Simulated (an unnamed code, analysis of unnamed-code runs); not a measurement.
# CrPO4 (Cmcm): a line between two Cr sites for an added electron

Question: does an added electron stay on the Cr atom where it is started in CrPO4 (Cmcm), and if so, how high is the barrier for a hop to another Cr site nearby? Model: a cell of 96 host atoms.

Program: the unnamed code. Level of theory: plane-wave PAW DFT, PBEsol+U; relaxation of all atoms of a supercell at fixed charge in a uniform background; PAW set soft_1. Results are calculated unless marked as measured.

Report form: the programs' logs are mostly left out.

## 1. Starting point

The cell holds 96 atoms: 16 Cr, 16 P and 64 O. Cell: a = 11.205 Å, b = 11.205 Å, c = 11.205 Å, α = 124.9°, β = 91.8°, γ = 113.3°. It derives from CrPO4 (space group Cmcm). Nearest the centre at fractional (0.500, 0.250, 0.250): P27 at 1.94 Å, P21 at 1.94 Å, O69 at 1.99 Å, O83 at 1.99 Å, O53 at 2.01 Å, O59 at 2.01 Å, O45 at 2.01 Å, O35 at 2.01 Å.

Hubbard terms: Cr d 4.5 eV. They were chosen, not fitted, to curb self-interaction in the shells named, the trial site's among them. The two sites are Cr14 and Cr13. The cell's shortest repeat is 10.4 Å. The host's moments were started antiferromagnetic in the unit cell, high spin; both sites carry the same spin direction.

## 2. The cell without the carrier

The neutral cell is relaxed first, from small random displacements, so that bond lengths and moments with the carrier can be set beside those of a relaxed cell without it.

Input file neutral.relax/input.yaml:

```yaml
crystal:
  lattice:
    - [-5.17847984, 7.79716018, 6.16009111]
    - [5.17847984, -7.79716015, 6.16009108]
    - [5.17847984, 7.79716015, -6.16009108]
  atoms:
    - { symbol: Cr, position: [0.0, 0.0, 0.0], spin: 3.0 }
    - { symbol: Cr, position: [0.0, 0.5, 0.5], spin: 3.0 }
    - { symbol: Cr, position: [0.25, 0.25, 0.5], spin: 3.0 }
    - { symbol: Cr, position: [0.25, 0.75, 0.0], spin: 3.0 }
[... 2 atom lines left out ...]
    - { symbol: Cr, position: [0.75, 0.25, 0.0], spin: 3.0 }
    - { symbol: Cr, position: [0.75, 0.75, 0.5], spin: 3.0 }
[... 2 atom lines left out ...]
    - { symbol: Cr, position: [0.25, 0.25, 0.0], spin: -3.0 }
[... 1 atom line left out ...]
    - { symbol: Cr, position: [0.5, 0.0, 0.0], spin: -3.0 }
    - { symbol: Cr, position: [0.5, 0.5, 0.5], spin: -3.0 }
    - { symbol: Cr, position: [0.75, 0.25, 0.5], spin: -3.0 }
[... 5 atom lines left out ...]
    - { symbol: P, position: [0.549601, 0.375, 0.174601] }
[... 1 atom line left out ...]
    - { symbol: P, position: [0.799601, 0.125, 0.174601] }
    - { symbol: P, position: [0.799601, 0.625, 0.674601] }
    - { symbol: P, position: [0.200399, 0.375, 0.325399] }
    - { symbol: P, position: [0.200399, 0.875, 0.825399] }
    - { symbol: P, position: [0.450399, 0.125, 0.325399] }
[... 5 atom lines left out ...]
    - { symbol: O, position: [0.139811, 0.251738, 0.141549] }
[... 1 atom line left out ...]
    - { symbol: O, position: [0.389811, 0.001738, 0.141549] }
    - { symbol: O, position: [0.389811, 0.501738, 0.641549] }
    - { symbol: O, position: [0.639811, 0.251738, 0.641549] }
[... 5 atom lines left out ...]
    - { symbol: O, position: [0.360189, 0.248262, 0.858451] }
[... 1 atom line left out ...]
    - { symbol: O, position: [0.610189, 0.498262, 0.358451] }
    - { symbol: O, position: [0.610189, 0.998262, 0.858451] }
    - { symbol: O, position: [0.860189, 0.248262, 0.358451] }
[... 4 atom lines left out ...]
    - { symbol: O, position: [0.360189, 0.501738, 0.111928] }
    - { symbol: O, position: [0.610189, 0.251738, 0.111928] }
    - { symbol: O, position: [0.610189, 0.751738, 0.611928] }
[... 1 atom line left out ...]
    - { symbol: O, position: [0.860189, 0.501738, 0.611928] }
[... 1 atom line left out ...]
    - { symbol: O, position: [0.139811, 0.998262, 0.888072] }
    - { symbol: O, position: [0.389811, 0.248262, 0.388072] }
    - { symbol: O, position: [0.389811, 0.748262, 0.888072] }
[... 1 atom line left out ...]
    - { symbol: O, position: [0.639811, 0.998262, 0.388072] }
[... 4 atom lines left out ...]
    - { symbol: O, position: [0.355892, 0.479177, 0.376715] }
    - { symbol: O, position: [0.355892, 0.979177, 0.876715] }
    - { symbol: O, position: [0.605892, 0.229177, 0.376715] }
[... 4 atom lines left out ...]
    - { symbol: O, position: [0.102461, 0.979177, 0.123285] }
    - { symbol: O, position: [0.352461, 0.229177, 0.623285] }
[... 1 atom line left out ...]
    - { symbol: O, position: [0.602461, 0.479177, 0.123285] }
[... 1 atom line left out ...]
    - { symbol: O, position: [0.852461, 0.229177, 0.123285] }
    - { symbol: O, position: [0.852461, 0.729177, 0.623285] }
[... 2 atom lines left out ...]
    - { symbol: O, position: [0.394108, 0.270823, 0.123285] }
[... 1 atom line left out ...]
    - { symbol: O, position: [0.644108, 0.020823, 0.123285] }
    - { symbol: O, position: [0.644108, 0.520823, 0.623285] }
[... 2 atom lines left out ...]
    - { symbol: O, position: [0.147539, 0.270823, 0.376715] }
    - { symbol: O, position: [0.147539, 0.770823, 0.876715] }
    - { symbol: O, position: [0.397539, 0.020823, 0.376715] }
[... 4 atom lines left out ...]
    - { symbol: O, position: [0.897539, 0.520823, 0.376715] }
basis:
  ecutwfc: 420
  xc_grid: 2
hamiltonian:
  xc: pbesol
  hubbard:
    sites: [{ species: Cr, l: d, u_eff: 4.5 }]
    projectors: ortho-atomic
  pseudopotentials: { kind: paw, paw: { folder: soft_1 }, xc_functional: pbe }
kpoints:
  mp_grid: { grid: [1, 1, 1] }
magnetization:
  spin_polarized: true
  initial_magnetization: 0
  spin_locking: { lock_magnetization: hard }
scf:
  occupations: { method: fermi_dirac, width: 0.01 }
  max_iter: 120
  lower_state_search: "off"
output:
  forces: true
relax:
  f_tol: 0.02
  max_steps: 70
  random_displacement: { amplitude: 0.04, seed: 1625 }
checkpoint:
  write: "../neutral.relax.run"
  compress: false
  write_wavefunctions: true
  write_every: 100000
```

The run is started by

```
dft run input.yaml --threads 4 --pin off --max-ram 17899MiB --backend cpu --events-out ev --progress --plain --runs-dir out
```

The job ended after 2.4 min (4 threads of Arm Neoverse V1, shared host; peak memory 2.7 GiB).

The largest displacement from an ideal site is 0.003 Å.

## 3. The electron on the first site

The nearest neighbour or neighbours of the site start displaced and the site's starting moment is changed by the carrier's spin, since a carrier doesn't trap itself in the undistorted lattice.

Input file A.relax/input.yaml:

```yaml
crystal:
  lattice:
    - [-5.17847984, 7.79716018, 6.16009111]
    - [5.17847984, -7.79716015, 6.16009108]
    - [5.17847984, 7.79716015, -6.16009108]
  atoms:
    - { symbol: Cr, position: [0.000507, 0.000487, 0.00053], spin: 3.0 }
    - { symbol: Cr, position: [0.000505, 0.50048, 0.500537], spin: 3.0 }
    - { symbol: Cr, position: [0.250506, 0.250488, 0.500538], spin: 3.0 }
    - { symbol: Cr, position: [0.250512, 0.750486, 0.000548], spin: 3.0 }
[... 2 atom lines left out ...]
    - { symbol: Cr, position: [0.750499, 0.250472, 0.000534], spin: 3.0 }
    - { symbol: Cr, position: [0.75049, 0.750481, 0.500531], spin: 3.0 }
[... 2 atom lines left out ...]
    - { symbol: Cr, position: [0.250507, 0.250489, 0.000528], spin: -3.0 }
[... 1 atom line left out ...]
    - { symbol: Cr, position: [0.500506, 0.000495, 0.000558], spin: -3.0 }
    - { symbol: Cr, position: [0.500501, 0.500484, 0.500544], spin: -4.0 }
    - { symbol: Cr, position: [0.750515, 0.250494, 0.500548], spin: -3.0 }
[... 5 atom lines left out ...]
    - { symbol: P, position: [0.550207, 0.375506, 0.175236] }
[... 1 atom line left out ...]
    - { symbol: P, position: [0.800192, 0.125478, 0.175232] }
    - { symbol: P, position: [0.800188, 0.625482, 0.675225] }
    - { symbol: P, position: [0.200813, 0.375485, 0.325845] }
    - { symbol: P, position: [0.200819, 0.875486, 0.825854] }
    - { symbol: P, position: [0.450828, 0.125499, 0.325869] }
[... 5 atom lines left out ...]
    - { symbol: O, position: [0.140158, 0.252368, 0.142058] }
[... 1 atom line left out ...]
    - { symbol: O, position: [0.390165, 0.002377, 0.142086] }
    - { symbol: O, position: [0.383668, 0.502431, 0.650406] }
    - { symbol: O, position: [0.640165, 0.252371, 0.642077] }
[... 5 atom lines left out ...]
    - { symbol: O, position: [0.36088, 0.248609, 0.859015] }
[... 1 atom line left out ...]
    - { symbol: O, position: [0.617344, 0.49856, 0.350688] }
    - { symbol: O, position: [0.61085, 0.998593, 0.859017] }
    - { symbol: O, position: [0.860859, 0.248595, 0.359018] }
[... 4 atom lines left out ...]
    - { symbol: O, position: [0.360862, 0.502365, 0.112767] }
    - { symbol: O, position: [0.610857, 0.252372, 0.11278] }
    - { symbol: O, position: [0.617323, 0.767172, 0.619299] }
[... 1 atom line left out ...]
    - { symbol: O, position: [0.860863, 0.502368, 0.612774] }
[... 1 atom line left out ...]
    - { symbol: O, position: [0.140146, 0.998599, 0.888292] }
    - { symbol: O, position: [0.383668, 0.233787, 0.381778] }
    - { symbol: O, position: [0.390157, 0.748617, 0.888323] }
[... 1 atom line left out ...]
    - { symbol: O, position: [0.640172, 0.998629, 0.388327] }
[... 4 atom lines left out ...]
    - { symbol: O, position: [0.347238, 0.478279, 0.369508] }
    - { symbol: O, position: [0.356254, 0.97967, 0.877159] }
    - { symbol: O, position: [0.606264, 0.229668, 0.377144] }
[... 4 atom lines left out ...]
    - { symbol: O, position: [0.103094, 0.979662, 0.123954] }
[... 1 atom line left out ...]
    - { symbol: O, position: [0.353101, 0.729672, 0.123979] }
    - { symbol: O, position: [0.603114, 0.479687, 0.123983] }
[... 1 atom line left out ...]
    - { symbol: O, position: [0.853064, 0.229637, 0.123956] }
    - { symbol: O, position: [0.853063, 0.729628, 0.623933] }
[... 2 atom lines left out ...]
    - { symbol: O, position: [0.394768, 0.271361, 0.123956] }
[... 1 atom line left out ...]
    - { symbol: O, position: [0.644757, 0.021322, 0.123967] }
    - { symbol: O, position: [0.653765, 0.522705, 0.631601] }
[... 2 atom lines left out ...]
    - { symbol: O, position: [0.147926, 0.271328, 0.377121] }
    - { symbol: O, position: [0.147941, 0.771332, 0.877136] }
    - { symbol: O, position: [0.397949, 0.021342, 0.377147] }
[... 4 atom lines left out ...]
    - { symbol: O, position: [0.897916, 0.521304, 0.377119] }
total_charge: -1
basis:
  ecutwfc: 420
  xc_grid: 2
hamiltonian:
  xc: pbesol
  hubbard:
    sites: [{ species: Cr, l: d, u_eff: 4.5 }]
    projectors: ortho-atomic
  pseudopotentials: { kind: paw, paw: { folder: soft_1 }, xc_functional: pbe }
kpoints:
  mp_grid: { grid: [1, 1, 1] }
magnetization:
  spin_polarized: true
  initial_magnetization: -1
  spin_locking: { lock_magnetization: hard }
scf:
  occupations: { method: fermi_dirac, width: 0.01 }
  max_iter: 120
  lower_state_search: "off"
output:
  forces: true
relax:
  f_tol: 0.015
  max_steps: 70
  escape_saddle: false
checkpoint:
  write: "../A.relax.run"
  compress: false
  write_wavefunctions: true
  write_every: 100000
```

Elapsed: 3.9 min, on 4 threads; peak memory 2.7 GiB; 15 min of CPU time.

Relaxation path:

```csv
step,energy less that of the first step (eV),largest force component (eV/Å)
1,0.0000,3.2983
2,-0.4397,1.5918
3,-0.6211,0.2086
4,-0.6251,0.0651
5,-0.6265,0.0493
6,-0.6268,0.0168
7,-0.6265,0.0375
8,-0.6268,0.0034
```

Relaxation step 7 was tried and not accepted.

The atoms that moved most (Å):

```csv
atom,dx,dy,dz,length
O67,0.000,0.071,0.033,0.078
O86,0.000,-0.071,-0.033,0.078
P22,0.006,0.016,0.069,0.072
P27,-0.007,-0.017,-0.069,0.071
P28,0.006,-0.016,-0.069,0.071
P21,-0.007,0.016,0.069,0.071
O54,-0.016,0.047,0.046,0.068
O45,0.015,0.047,0.046,0.068
```

The moves above count from the input, in which the site's nearest neighbours were already displaced; the distances below compare with the cell without the carrier.

Distances from Cr14 without and with the electron:

```csv
atom,without (Å),with (Å)
O67,1.94,1.99
O86,1.94,1.99
O54,2.04,2.18
O36,2.04,2.18
O59,2.04,2.18
O45,2.04,2.18
```

The largest changes of the moments are -0.58 μB on Cr14, -0.09 μB on Cr13 and -0.04 μB on Cr6. The largest part sits on the chosen site.

## 4. The electron on the second site

The same start is made on the second site, to get the end of the hop.

Input file B.relax/input.yaml:

```yaml
crystal:
  lattice:
    - [-5.17847984, 7.79716018, 6.16009111]
    - [5.17847984, -7.79716015, 6.16009108]
    - [5.17847984, 7.79716015, -6.16009108]
  atoms:
    - { symbol: Cr, position: [0.000507, 0.000487, 0.00053], spin: 3.0 }
    - { symbol: Cr, position: [0.000505, 0.50048, 0.500537], spin: 3.0 }
[... 18 atom lines left out ...]
    - { symbol: P, position: [0.550207, 0.375506, 0.175236] }
[... 5 atom lines left out ...]
    - { symbol: P, position: [0.450828, 0.125499, 0.325869] }
[... 17 atom lines left out ...]
    - { symbol: O, position: [0.610856, 0.498608, 0.359021] }
[... 13 atom lines left out ...]
    - { symbol: O, position: [0.390156, 0.248608, 0.388315] }
[... 9 atom lines left out ...]
    - { symbol: O, position: [0.606264, 0.229668, 0.377144] }
[... 13 atom lines left out ...]
    - { symbol: O, position: [0.394768, 0.271361, 0.123956] }
[... 12 atom lines left out ...]
    - { symbol: O, position: [0.897916, 0.521304, 0.377119] }
total_charge: -1
basis:
  ecutwfc: 420
  xc_grid: 2
hamiltonian:
  xc: pbesol
  hubbard:
    sites: [{ species: Cr, l: d, u_eff: 4.5 }]
    projectors: ortho-atomic
  pseudopotentials: { kind: paw, paw: { folder: soft_1 }, xc_functional: pbe }
kpoints:
  mp_grid: { grid: [1, 1, 1] }
magnetization:
  spin_polarized: true
  initial_magnetization: -1
  spin_locking: { lock_magnetization: hard }
scf:
  occupations: { method: fermi_dirac, width: 0.01 }
  max_iter: 120
  lower_state_search: "off"
output:
  forces: true
relax:
  f_tol: 0.015
  max_steps: 70
  escape_saddle: false
checkpoint:
  write: "../B.relax.run"
  compress: false
  write_wavefunctions: true
  write_every: 100000
```

Elapsed: 3.8 min, on 4 threads; peak memory 2.7 GiB; 15 min of CPU time.

Distances from Cr13 without and with the electron:

```csv
atom,without (Å),with (Å)
O68,1.94,1.99
O85,1.94,1.99
O35,2.04,2.18
O60,2.04,2.18
O53,2.04,2.18
O46,2.04,2.18
```

The largest changes of the moments are -0.58 μB on Cr13, -0.09 μB on Cr14 and -0.04 μB on Cr6. The largest part sits on the chosen site.

(Part 1 of 2 ends here.)

[Logs are printed without paths, hosts, clocks, repeated set-up lines and the standing remarks that a program may print on its own settings, such as how far it seeks lower states.]

[Hosts, paths, dates, database ids (printed as entryN), source tags and the programs' standing remarks are cut or masked in the printed files.]
